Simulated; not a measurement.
## GaS (P6_3/mmc): band gap by G0W0 on PBE

Wanted: the gap of GaS (P6_3/mmc) with a many-body correction, and the time that it takes.

Main program and level: unnamed code; PBE, then G0W0 on it, plane waves, PAW.

**Experimental background.**

- Gap 3.05 eV: direct gap; 77 K; bulk crystal (earlier work) (quoted in “Vapor-liquid-solid growth of highly-mismatched semiconductor nanowires with high-fidelity van der Waals layer stacking”, 2022, arxiv:2211.03366).

- Gap 2.58 eV: indirect gap from Tauc plot; optical absorption, Tauc plot; 300 K; bulk crystal (layered crystal grown by chemical vapour transport with I2) (“Photoelectric Properties of GaS1−xSex (0 ≤ x ≤ 1) Layered Crystals”, 2024, pmc:11054839).

- Gap 2.52 eV: optical gap from photocurrent edge; photoconductivity spectroscopy; bulk crystal (thick flake, 300-350 nm, on Au electrodes) (“Growth and Liquid-Phase Exfoliation of GaSe1−xSx Crystals”, 2022, pmc:9605154).

### 1. Starting point

The structure is hexagonal, space group P6_3/mmc (No. 194). The conventional cell has a = 3.585 Å, b = 3.585 Å, c = 15.500 Å, α = 90.00°, β = 90.00°, γ = 120.00°. Ga has 3 S at 2.34 Å and 1 Ga at 2.48 Å nearest. Nearest to S lie 3 Ga at 2.34 Å. Farther neighbours and most contacts between anions are not listed.

The cell and positions come from the Crystallography Open Database and are kept as given unless a step says otherwise. The default PAW set here is soft_2. Its files were made with PBE.

### 2. Bands along the symmetry lines

Levels along a band path and on the mesh show where this functional puts the band edges.

This step: DFT, PBE, plane waves, PAW.

The input, input.yaml:

```yaml
crystal:
  lattice:
    - [3.585, 0.0, 0.0]
    - [-1.7925, 3.1047010726, 0.0]
    - [0.0, 0.0, 15.5]
  atoms:
    - { symbol: Ga, position: [0.3333333333, 0.6666666667, 0.17] }
    - { symbol: Ga, position: [0.6666666667, 0.3333333333, 0.67] }
    - { symbol: Ga, position: [0.3333333333, 0.6666666667, 0.33] }
    - { symbol: Ga, position: [0.6666666667, 0.3333333333, 0.83] }
    - { symbol: S, position: [0.3333333333, 0.6666666667, 0.6] }
    - { symbol: S, position: [0.6666666667, 0.3333333333, 0.1] }
    - { symbol: S, position: [0.3333333333, 0.6666666667, 0.9] }
    - { symbol: S, position: [0.6666666667, 0.3333333333, 0.4] }
kpoints:
  mp_grid: { grid: [12, 12, 2] }
  band_path:
    path:
      - [[0.0, 0.0, 0.0], [0.5, 0.0, 0.0], [0.33333333, 0.33333333, 0.0], [0.0, 0.0, 0.0], [0.0, 0.0, 0.5], [0.5, 0.0, 0.5], [0.33333333, 0.33333333, 0.5], [0.0, 0.0, 0.5]]
      - [[0.5, 0.0, 0.5], [0.5, 0.0, 0.0]]
      - [[0.33333333, 0.33333333, 0.5], [0.33333333, 0.33333333, 0.0]]
    npoints: 10
hamiltonian:
  xc: pbe
scf:
  occupations: { method: fermi_dirac, width: 0.02 }
  n_extra_bands: 6
output:
  eigenvalues: true
  write_density: true
  write_potential: true
  elf: true
  volumetric_format: npy
```

Command:

```bash
dft run input.yaml --threads 3 --pin off --max-ram 64512MiB --backend cuda --events-out ev --progress --plain --runs-dir out --devices 1 --max-vram 24GiB  # rebuilt from the run's record
```

Numbers of over 12 decimals in the logs are rounded to 6 here.

The log of the run:

```text
scf.n_extra_bands = 6 over 38 filled bands (N_el = 76.0): the run solves 44 bands
GPUs: using 1 of 1 available (devices: 1).
Engine: dft, x86_64-unknown-linux-gnu
Pseudopotentials: kind: paw
Pseudopotential: Ga, paw, valence charge 13, recommended cutoff 420 eV (normal), Ga.paw
Pseudopotential: S, paw, valence charge 6, recommended cutoff 420 eV (normal), S.paw
Functional definition: PBE
  parameter kappa = 0.804
  parameter beta = 0.066725
  exchange = pbe_x(kappa = kappa, mu = beta*pi^2/3)
  correlation = pbe_c(beta = beta)
device memory: the entry about to start is reckoned to put 4.4 GiB on a device that reports 67.5 GiB free (of which the cap on the GPU budget leaves the run 24.0 GiB)
GPU FFT provider: cuFFT
GPU libraries: cuBLAS 13.8.2, cuFFT 12.4.0, cuSOLVER 12.3.4
Crystal: 8 atoms, lattice volume = 172.520 Å³
Basis set: ecut = 420 eV, 3333 PW (Γ)
Bands: 44, of which v1, the nominal top of the filled ones, is band 38 counted from 1 (37 counted from 0)
Symmetry: 24 space group operations
Space group: P63/mmc (ITA 194), of the structure as read, at distance tolerance 5.6e-5 Å
k-points: 38 of 288
Non-local potential: Ga, projectors of the file, l = 0: 2, l = 1: 2, l = 2: 3, l = 3: 1
Non-local potential: S, projectors of the file, l = 0: 2, l = 1: 2, l = 2: 2
PAW form: soft (Blöchl's): semilocal exchange-correlation on the pseudo side does not see the compensation charge
PAW one-centre angular grid: Ga, 590 points (default); XC on 64 Gauss nodes
PAW one-centre angular grid: S, 110 points (default); XC on 64 Gauss nodes
Initial density: superposition of atomic densities (neutral atoms: chi_scale 0, normalization atom), corrected by the library's trained network
Initial wavefunctions: pseudopotential atomic-orbital guess
GPU buffer pool allocated for 62208 grid points (all kernels)
GPU transforms: local potential and band sums: pruned to the plane-wave sphere, on 24×24×108
Functional: x = pbe(κ = 0.804, μ = 0.219515), c = pbe(β = 0.066725)
SCF iter   1: F=—  HF=-18745.469168 eV  |F-HF|=—  |Δ(HF+E_count)|=         —  Δρ=1.32e-3  dr2=2.67e-3  ethr=1.77e-3  ⟨swp⟩=6.9  Hψ=6447  notcnv=0
preconditioner: auto → Resta (q_TF=auto, 2.380 Å⁻¹)  ε∞=4.2  [insulator: Δε(μ)=1.568 eV  Ē_g=13.736 eV  σ=0.020 eV  W_gap=1.00  n_scr=52 (ndim 8)  ℏωp=24.6 eV  f_vac=0.035  D(μ)=0.00/eV (n_scr^D=0)  ε∞_Penn≈4.2]
SCF iter   2: F=—  HF=-18745.469242 eV  |F-HF|=—  |Δ(HF+E_count)|=   7.43e-5  Δρ=6.82e-4  dr2=5.91e-4  ethr=3.51e-6  ⟨swp⟩=2.0  Hψ=3539  notcnv=0  defer=58
SCF iter   3: F=—  HF=-18745.469699 eV  |F-HF|=—  |Δ(HF+E_count)|=   4.57e-4  Δρ=2.07e-4  dr2=5.29e-5  ethr=7.77e-7  ⟨swp⟩=2.0  Hψ=3034  notcnv=0  defer=58
SCF iter   4: F=—  HF=-18745.469818 eV  |F-HF|=—  |Δ(HF+E_count)|=   1.19e-4  Δρ=7.80e-5  dr2=8.35e-6  ethr=6.96e-8  ⟨swp⟩=2.0  Hψ=3040  notcnv=0  defer=58
SCF iter   5: F=—  HF=-18745.469824 eV  |F-HF|=—  |Δ(HF+E_count)|=   6.12e-6  Δρ=2.76e-5  dr2=1.52e-6  ethr=1.10e-8  ⟨swp⟩=2.0  Hψ=3028  notcnv=0  defer=58
SCF iter   6: F=—  HF=-18745.469827 eV  |F-HF|=—  |Δ(HF+E_count)|=   2.20e-6  Δρ=6.72e-6  dr2=1.07e-7  ethr=2.00e-9  ⟨swp⟩=2.0  Hψ=2228  notcnv=0  defer=58
SCF iter   7: F=-18745.469827 eV  HF=-18745.469827 eV  |F-HF|=1.24e-10  |Δ(HF+E_count)|=   1.74e-7  Δρ=1.30e-6  dr2=5.82e-9  ethr=1.32e-10  ⟨swp⟩=6.7  Hψ=4457  notcnv=0
SCF 1 converged in 7 iterations: F = -18745.469827 eV  dr2 = 5.82e-9
  greatest PAW one-centre occupation: 0.995 electrons in one spin orbital (limit 2), on the Ga atom at site 2 (counted from 0), in its partial waves of l = 2
device memory: the entry about to start is reckoned to put 7.5 GiB on a device that reports 67.7 GiB free (of which the cap on the GPU budget leaves the run 24.0 GiB)
NSCF: frozen V_eff on 93 k-points, pencils in batches of 32, up to order 196
SCF converged after 7 iterations
Free energy (F): -18745.469827 eV
Harris-Foulkes:  -18745.469827 eV  (|F-HF|=1.24e-10)
Internal energy: -18745.469827 eV  (E = F + TS)
E sigma→0 (E₀):  -18745.469827 eV
Fermi energy:    7.129680 eV
--- Per-component energies (eV) ---
  E_band       = -315.459799
  E_kinetic    = 888.849785
  E_local      = -9991.921966  (includes V_loc(G=0)·N_el)
  E_nonlocal   = 1815.485115
  E_hartree    = 4610.383578
  E_xc         = -663.661024
  E_vxc        = -580.184448  (∫ρ·V_xc dr)
  E_paw        = -10358.832091  (= ΣΔE_a)
  E_vpaw       = -1668.452893  (= ΣTr[D̂ρ^β])
  E_aug_tail   = -0.000440  (compensation charges beyond the density's cutoff)
  E_ewald      = -5045.772784
  E_smearing   = -0.000000  (= −TS)
  E_closure    = -0.000000  (closes the sum)
  Σ components = -18745.469827   (vs F -18745.469827, Δ=0.00e0)
--- Band table (eV; the first three rows and the last of 38) ---
  k-point 0: bands = [... 34 lower, 4.9008, 4.9241, 4.9241, 6.3503, 7.9944, 8.6933, 9.1905, 9.3995, ... 2 higher]
  k-point 1: bands = [... 34 lower, 4.8940, 4.8940, 5.6242, 5.6242, 8.4349, 8.4349, 9.2769, 9.2769, ... 2 higher]
  k-point 2: bands = [... 34 lower, 4.7234, 4.8291, 5.1342, 6.3063, 8.4434, 9.0118, 9.5716, 9.7765, ... 2 higher]
  k-point 37: bands = [... 34 lower, 3.8017, 3.8017, 4.5159, 4.5159, 8.3510, 8.3510, 9.4104, 9.4104, ... 2 higher]
```

The job ended after 7.8 s (1 × NVIDIA H100 80GB HBM3 (shared by 3 runs) with 3 threads of AMD EPYC 7R13 (Zen 3), shared host; peak memory 1.1 GiB; 11 s of CPU time).

Reading the cycles: dr2 is the Hartree energy of the density residual (eV), the measure of convergence; HF is the Harris–Foulkes estimate of the energy, which meets the free energy F at convergence.

This step gave:

* filled bands: 38
* gap: 1.577 eV
* valence top at: Γ
* conduction bottom at: M
* least direct gap: 1.644 eV

Over mesh and path the gap is 1.577 eV, from k = Γ to k = (0.500, 0.000, 0.000). The least direct gap found is 1.644 eV, at k = Γ.

Electronic bands along the path, in eV, zero at the top of the highest nominally filled band:

```
    point  band 35  band 36  band 37  band 38  band 39  band 40  band 41  band 42
        Γ    -1.45    -1.43    -1.43     0.00     1.64     2.34     2.84     3.05
  halfway    -2.23    -2.07    -1.00    -0.59     2.36     2.76     2.78     2.88
        M    -2.58    -2.37    -2.19    -1.64     1.58     1.68     2.06     2.36
  halfway    -2.69    -2.25    -2.15    -1.63     2.26     2.27     2.47     3.08
        K    -2.37    -2.37    -1.95    -1.95     1.77     2.30     3.17     3.17
  halfway    -2.66    -2.32    -0.95    -0.77     2.95     3.12     3.20     3.35
        Γ    -1.45    -1.43    -1.43     0.00     1.64     2.34     2.84     3.05
  halfway    -1.43    -1.43    -1.22    -0.23     1.80     2.28     2.86     3.01
        A    -1.46    -1.46    -0.73    -0.73     2.08     2.08     2.93     2.93
  halfway    -2.12    -2.12    -0.74    -0.74     2.51     2.51     2.85     2.85
        L    -2.58    -2.58    -1.91    -1.91     1.78     1.78     2.04     2.04
  halfway    -2.44    -2.44    -1.84    -1.84     2.27     2.27     2.74     2.74
        H    -2.55    -2.55    -1.83    -1.83     2.00     2.00     3.06     3.06
  halfway    -2.71    -2.71    -0.82    -0.82     3.06     3.06     3.25     3.25
        A    -1.46    -1.46    -0.73    -0.73     2.08     2.08     2.93     2.93
jump to L    -2.58    -2.58    -1.91    -1.91     1.78     1.78     2.04     2.04
  halfway    -2.60    -2.43    -2.11    -1.72     1.62     1.80     1.98     2.27
        M    -2.58    -2.37    -2.19    -1.64     1.58     1.68     2.06     2.36
jump to H    -2.55    -2.55    -1.83    -1.83     2.00     2.00     3.06     3.06
  halfway    -2.46    -2.46    -1.89    -1.89     1.83     2.20     3.11     3.11
        K    -2.37    -2.37    -1.95    -1.95     1.77     2.30     3.17     3.17
```

Valence density in the ac plane at fractional y = 0.333, with atoms of Ga and S within 0.2 Å of it. It is the smooth field of the valence electrons, not physical close to the nuclei.

Ten steps, logarithmic in the rise over the least value, from '_' (0 e/Å³) to '@' (29 e/Å³), each cell a mean:
```
____________________________
__........__________________
..................::::......
............::==##@@%%++--..
__________....==##%%%%++::..
____________....::::::....__
____________..::::----::..__
__________..::++%%@@@@**--..
..............--**##**==::..
............................
____..______________________
____________________________
______________..........____
__________..::::--------::..
..______....::--::..::----::
..............::::::::::::..
____..______________________
____________________________
____________________________
__......____..............__
............::::--::--::::..
..______....::--::..::----::
__________....::::----::::..
__________________..________
```
Columns run along a (3.6 Å), rows up along c (15.5 Å). Atoms in or near the plane, at fractional coordinates: Ga at (0.67, 0.67), Ga at (0.67, 0.83), S at (0.67, 0.10), S at (0.67, 0.40).

Electrostatic potential energy in the ac plane at fractional y = 0.333, with atoms of Ga and S within 0.2 Å of it. With pseudopotentials it is smooth inside the atoms' cores, unlike the true potential.

Values in eV, 24 rows by 14 columns, each cell a mean:
```
 11  10  10  10  11  11  11  11  11  11  11  11  11  11
  8   7   6   6   8   9   9   9   9   9   9   9   9   9
  6   5   4   4   5   6   4   0  -4  -6  -5  -2   3   5
  5   7   7   7   6   2  -7 -16 -16 -16 -16 -16 -12  -2
  6   8   9   9   7   3  -5 -14 -16 -16 -16 -15 -10   0
  9   9  10   9   9   8   6   2  -1  -3  -2   1   4   7
  8   9   9   9   8   7   4  -3  -7  -8  -8  -4   1   5
  6   8   9   8   7   2  -8 -16 -16 -16 -16 -16 -13  -2
  5   6   6   6   6   3  -3 -13 -15 -16 -16 -14  -8   1
  6   5   4   4   6   7   6   4   2   1   1   4   6   7
  9   8   8   8   9   9  10  10  10  10  10  10  10  10
 11  11  11  11  11  11  11  11  11  11  11  11  11  11
 11  11  11  11  11  10  10   8   6   5   5   7   9  10
  8  10  10  10   9   7   0 -16 -23 -24 -24 -19  -7   4
  6   7   7   7   7   4  -7 -27 -27 -23 -26 -28 -17   0
  4   3   2   2   4   5   4  -2  -9 -12 -11  -5   2   5
  5   4   3   3   5   6   8   9   9   9   9   9   8   7
  8   8   7   8   8   9   9  10  10  10  10  10  10   9
  8   7   6   7   7   8   9  10  10  10  10  10   9   9
  5   3   1   2   4   6   7   8   7   7   7   7   7   7
  5   4   3   4   5   5   1 -11 -19 -22 -21 -15  -4   3
  7   8   8   8   7   4  -8 -28 -27 -22 -25 -29 -18  -1
  9  10  10  10  10   8   4  -6 -14 -18 -17 -10   0   6
 11  11  11  11  11  11  11  10   9   9   9  10  10  11
```
Columns run along a (3.6 Å; values clipped at the 3rd and 97th percentile), rows up along c (15.5 Å). Atoms in or near the plane, at fractional coordinates: Ga at (0.67, 0.67), Ga at (0.67, 0.83), S at (0.67, 0.10), S at (0.67, 0.40).

(Continued in part 2 of 3.)

[Paths, hosts, dates, memory and timing lines, banners, echoed tables and standing remarks are left out of the program output.]

[Logs are printed without paths, hosts, clocks, repeated set-up lines and the standing remarks that a program may print on its own settings, such as how far it seeks lower states.]

[Runs of the session that timed out or met a known fault of the program may be left out.]

[Cells called generated may have been cut or substituted from an entry of the Crystallography Open Database or the Materials Project.]

[Hosts, paths, dates, database ids (printed as entryN), source tags and the programs' standing remarks are cut or masked in the printed files.]

[Where an RPA ε∞ is given, it is that of the G0W0 mesh and is not shown converged in it. Names of k-points follow the symmetry that the program found, which can be lower than the space group named. Band edges on a path are those of the sampled points; other points can move an edge, and change direct to indirect where valleys lie close.]

[Hybrid gaps are those of their k-mesh and are not shown converged in it.]
